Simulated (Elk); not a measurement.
# Dielectric function and optical constants of AlP, part 2 of 2

Wanted: where AlP starts to absorb, how strongly, and its refractive index. The cell comes from an older database entry, whose edges can differ from later determinations, mostly by under a per cent.

Elk 11.2.3 (patched build); DFT, PBE, all-electron APW+lo, Dirac cores, scalar-relativistic bands, independent-particle optical response without local fields.

So far. Step 2 (Ground state): There is a gap, 1.63 eV on this mesh (points off the mesh can give less), so no carriers' term is needed.

The database entry behind the starting cell differs from later determinations by our own check (0.1 to 0.3 % short, probably kX units), so it need not match the best structure at ambient conditions.

### 3. Independent particles

With the density converged, the vertical transitions are summed over the zone.

This step: DFT, PBE, all-electron APW+lo, Dirac cores, scalar-relativistic bands, independent-particle optical response without local fields (Elk 11.2.3 (patched build)).

Input file elk.in:

```
tasks
  121

optcomp
  1 1

xctype
  20

nempty
  12

lorbcnd
  .true.

rgkmax
  7.0

swidth
  0.0055124

wplot
  400 100 0
  0.0 0.51449

sppath
  './'

avec
  0.000000000000 5.150448552668 5.150448552668
  5.150448552668 0.000000000000 5.150448552668
  5.150448552668 5.150448552668 0.000000000000

atoms
  2
  'P.in'
  1
  0.750000000000 0.750000000000 0.750000000000   0.000 0.000 0.000
  'Al.in'
  1
  0.000000000000 0.000000000000 0.000000000000   0.000 0.000 0.000

ngridk
  11 11 11
```

On the command line:

```console
$ OMP_NUM_THREADS=4 elk
```

Log:

```text
┌─────────────────────────────────┐
│ Elk code version 11.2.3 started │
└─────────────────────────────────┘

Info(readinput): the functional depends on the density's gradient
 muffin-tin radial points multiplied by    2.00000
 (not where nrmtscf is given)

┌────────────────────┐
│ Current task : 121 │
└────────────────────┘

Info(findsymcrys): atomic basis shift (lattice) :
  0.2500000000      0.2500000000      0.2500000000
See GEOMETRY.OUT for new atomic positions

Info(dielectric):
 dielectric tensor written to EPSILON_ij.OUT
 optical conductivity written to SIGMA_ij.OUT
 for components
  i = 1, j = 1

┌──────────────────┐
│ Elk code stopped │
└──────────────────┘
```

Wall time 1 s (4 threads of Arm Neoverse V2, shared host); peak memory 0.04 GiB.

Numbers from this step:

* electronic dielectric constant ε∞, mean over x, y and z (by symmetry where fewer were run): 8.591
* main peak of Im epsilon, first axis: 4.509 eV

Values under the direct gap are tails of Lorentzian lines. Table of Im ε, E ∥ x by photon energy; read off at these points:

```
photon energy (eV)  Im ε, E ∥ x
              0.00            0
              0.50       0.0493
              1.00        0.106
              1.50        0.182
              2.00        0.300
              2.50        0.518
              3.00         1.08
              3.50         4.22
              4.00         14.3
              4.50         26.0
              5.00         19.0
              5.50         14.8
              5.63         16.7
              6.00         8.51
              6.50         7.56
              7.00         4.97
              7.50         4.65
              8.00         3.83
              8.50         2.24
              9.00         2.14
              9.50         1.68
             10.00         1.40
             10.50         1.07
             11.00        0.712
             11.50        0.622
             12.00        0.639
             12.50        0.453
             13.00        0.342
             13.50        0.333
```

Table of Re ε, E ∥ x by photon energy:

photon energy (eV), Re ε, E ∥ x and a bar from the least value:
```
      0.0        8.6 #################
      0.5        8.7 #################
      1.0        8.9 #################
      1.5        9.4 #################
      2.0       10.2 ##################
      2.5       11.5 ####################
      3.0       13.9 ######################
      3.5       19.1 ############################
      4.0       21.2 ##############################
      4.5        7.5 ###############
      5.0       -2.1 #####
      5.5       -2.1 #####
      6.0       -6.9 
      6.5       -6.0 #
      7.0       -4.1 ###
      7.5       -4.1 ###
      8.0       -4.3 ###
      8.5       -3.3 ####
      9.0       -2.5 #####
      9.5       -2.7 ####
     10.0       -1.8 #####
     10.5       -2.1 #####
     11.0       -1.4 ######
     11.5       -1.4 ######
     12.0       -1.0 ######
     12.5       -0.9 ######
     13.0       -0.7 #######
     13.5       -0.5 #######
```

Values under the direct gap are tails of Lorentzian lines. Loss function −Im 1/ε at q → 0, E ∥ x against energy loss; read off at these points:

```
energy loss (eV)  loss function −Im 1/ε at q → 0, E ∥ x
             0.0                                      0
             0.5                                 6.5e-4
             1.0                                0.00133
             1.5                                0.00206
             2.0                                0.00289
             2.5                                0.00392
             3.0                                0.00556
             3.5                                 0.0110
             4.0                                 0.0218
             4.5                                 0.0355
             5.0                                 0.0521
             5.5                                 0.0661
             6.0                                 0.0710
             6.5                                 0.0815
             7.0                                  0.120
             7.5                                  0.122
             8.0                                  0.116
             8.5                                  0.142
             9.0                                  0.196
             9.5                                  0.164
            10.0                                  0.277
            10.5                                  0.198
            11.0                                  0.275
            11.5                                  0.273
            12.0                                  0.442
            12.5                                  0.458
            13.0                                  0.528
            13.5                                  0.824
```

The reflectivity at normal incidence, E ∥ x has structure finer than the step of the table below, so its rows give means over 0.25 eV, whole bins alone (the curve runs from 0 to 14.0 eV). Peaks (eV: height): 5.845: 64.0, 6.615: 62.2, 8.190: 65.1, 9.660: 65.8, 10.745: 68.4, 11.585: 67.0, 12.985: 64.5.

Reflectivity at normal incidence, E ∥ x against photon energy; means over each step:

photon energy (eV), reflectivity at normal incidence, E ∥ x (%) and a bar from the least value:
```
     0.25       24.2 
     0.50       24.3 
     0.75       24.5 
     1.00       24.9 
     1.25       25.3 #
     1.50       25.8 #
     1.75       26.5 ##
     2.00       27.3 ##
     2.25       28.4 ###
     2.50       29.7 ####
     2.75       31.3 #####
     3.00       33.4 ######
     3.25       36.3 ########
     3.50       40.1 ###########
     3.75       43.2 #############
     4.00       46.8 ################
     4.25       50.9 ##################
     4.50       53.9 ####################
     4.75       53.1 ####################
     5.00       54.6 #####################
     5.25       53.9 ####################
     5.50       53.0 ####################
     5.75       61.7 ##########################
     6.00       61.5 ##########################
     6.25       56.1 ######################
     6.50       59.2 ########################
     6.75       59.5 ########################
     7.00       55.2 #####################
     7.25       53.4 ####################
     7.50       55.1 #####################
     7.75       55.7 ######################
     8.00       59.8 #########################
     8.25       64.3 ############################
     8.50       61.9 ##########################
     8.75       60.5 #########################
     9.00       55.5 ######################
     9.25       56.5 ######################
     9.50       62.0 ##########################
     9.75       63.7 ###########################
    10.00       54.4 #####################
    10.25       55.9 ######################
    10.50       64.1 ###########################
    10.75       67.8 ##############################
    11.00       63.4 ###########################
    11.25       59.3 ########################
    11.50       65.1 ############################
    11.75       62.6 ##########################
    12.00       57.6 #######################
    12.25       62.5 ##########################
    12.50       61.9 ##########################
    12.75       61.1 #########################
    13.00       63.8 ###########################
    13.25       60.6 #########################
    13.50       58.8 ########################
    13.75       58.6 ########################
```

The refractive index n and extinction k by photon energy:

```
photon energy (eV)      n        k
               0.0   2.93        0
               0.5   2.94  0.00836
               1.0   2.99   0.0178
               1.5   3.07   0.0297
               2.0   3.19   0.0470
               2.5   3.39   0.0765
               3.0   3.73    0.145
               3.5   4.40    0.480
               4.0   4.84     1.48
               4.5   4.16     3.12
               5.0   2.91     3.25
               5.5   2.54     2.92
               6.0   1.42     2.99
               6.5   1.35     2.79
               7.0   1.08     2.29
               7.5   1.03     2.27
               8.0  0.855     2.24
               8.5  0.589     1.90
               9.0  0.627     1.70
               9.5  0.487     1.72
              10.0  0.496     1.42
              10.5  0.362     1.48
              11.0  0.288     1.24
              11.5  0.259     1.20
              12.0  0.303     1.05
              12.5  0.233    0.969
              13.0  0.195    0.875
              13.5  0.217    0.767
```

From ε follow the optical constants at some laser and lamp lines:

```
wavelength (nm)     n      k  R (%)     1/α
           1550  2.97  0.014   24.6  8.9 µm
            532  3.31  0.064   28.8  658 nm
            450  3.54  0.102   31.3  349 nm
            405  3.79  0.161   34.0  201 nm
            365  4.22  0.348   38.3   83 nm
            308  4.88  1.561   47.3   16 nm
            193  1.47  2.727   56.6  5.6 nm
```

Below the direct gap, k and the depth come from the tails of the Lorentzian lines, not from transitions.

Rows near the edge hang on the gap, which this functional as a rule makes too small, and phonon-assisted absorption is left out.

### 4. Outcome

| Quantity | Value |
| --- | --- |
| electronic dielectric constant ε∞, mean over x, y and z (by symmetry where fewer were run) (independent particles) | 8.59 |
| main peak of Im epsilon, first axis | 4.51 eV |

What this shows: At this level (PBE, independent particles) AlP has ε∞ = 8.59 and n = 2.97 at 1550 nm, and Im ε peaks at 4.5 eV. On the mesh the gap is 1.63 eV and the least direct gap 3.34 eV, so on this mesh the band edges lie at different points. Distinct maxima of Im ε, read by a parabola through the highest points, lie at 4.51 eV (26) and 5.63 eV (17). Excitons and phonon-assisted transitions are missing, and so are local fields; PBE gaps are as a rule too small, which pulls the onset down and ε∞ up. The sum runs over mesh points, so small or evenly spaced maxima can still be ripples of the mesh.

[Machine, clock and banner lines and Python warnings are left out of the logs.]

[Logs are printed without paths, hosts, clocks, repeated set-up lines and the standing remarks that a program may print on its own settings, such as how far it seeks lower states.]

[Hosts, paths, dates, database ids (printed as entryN), source tags and the programs' standing remarks are cut or masked in the printed files.]
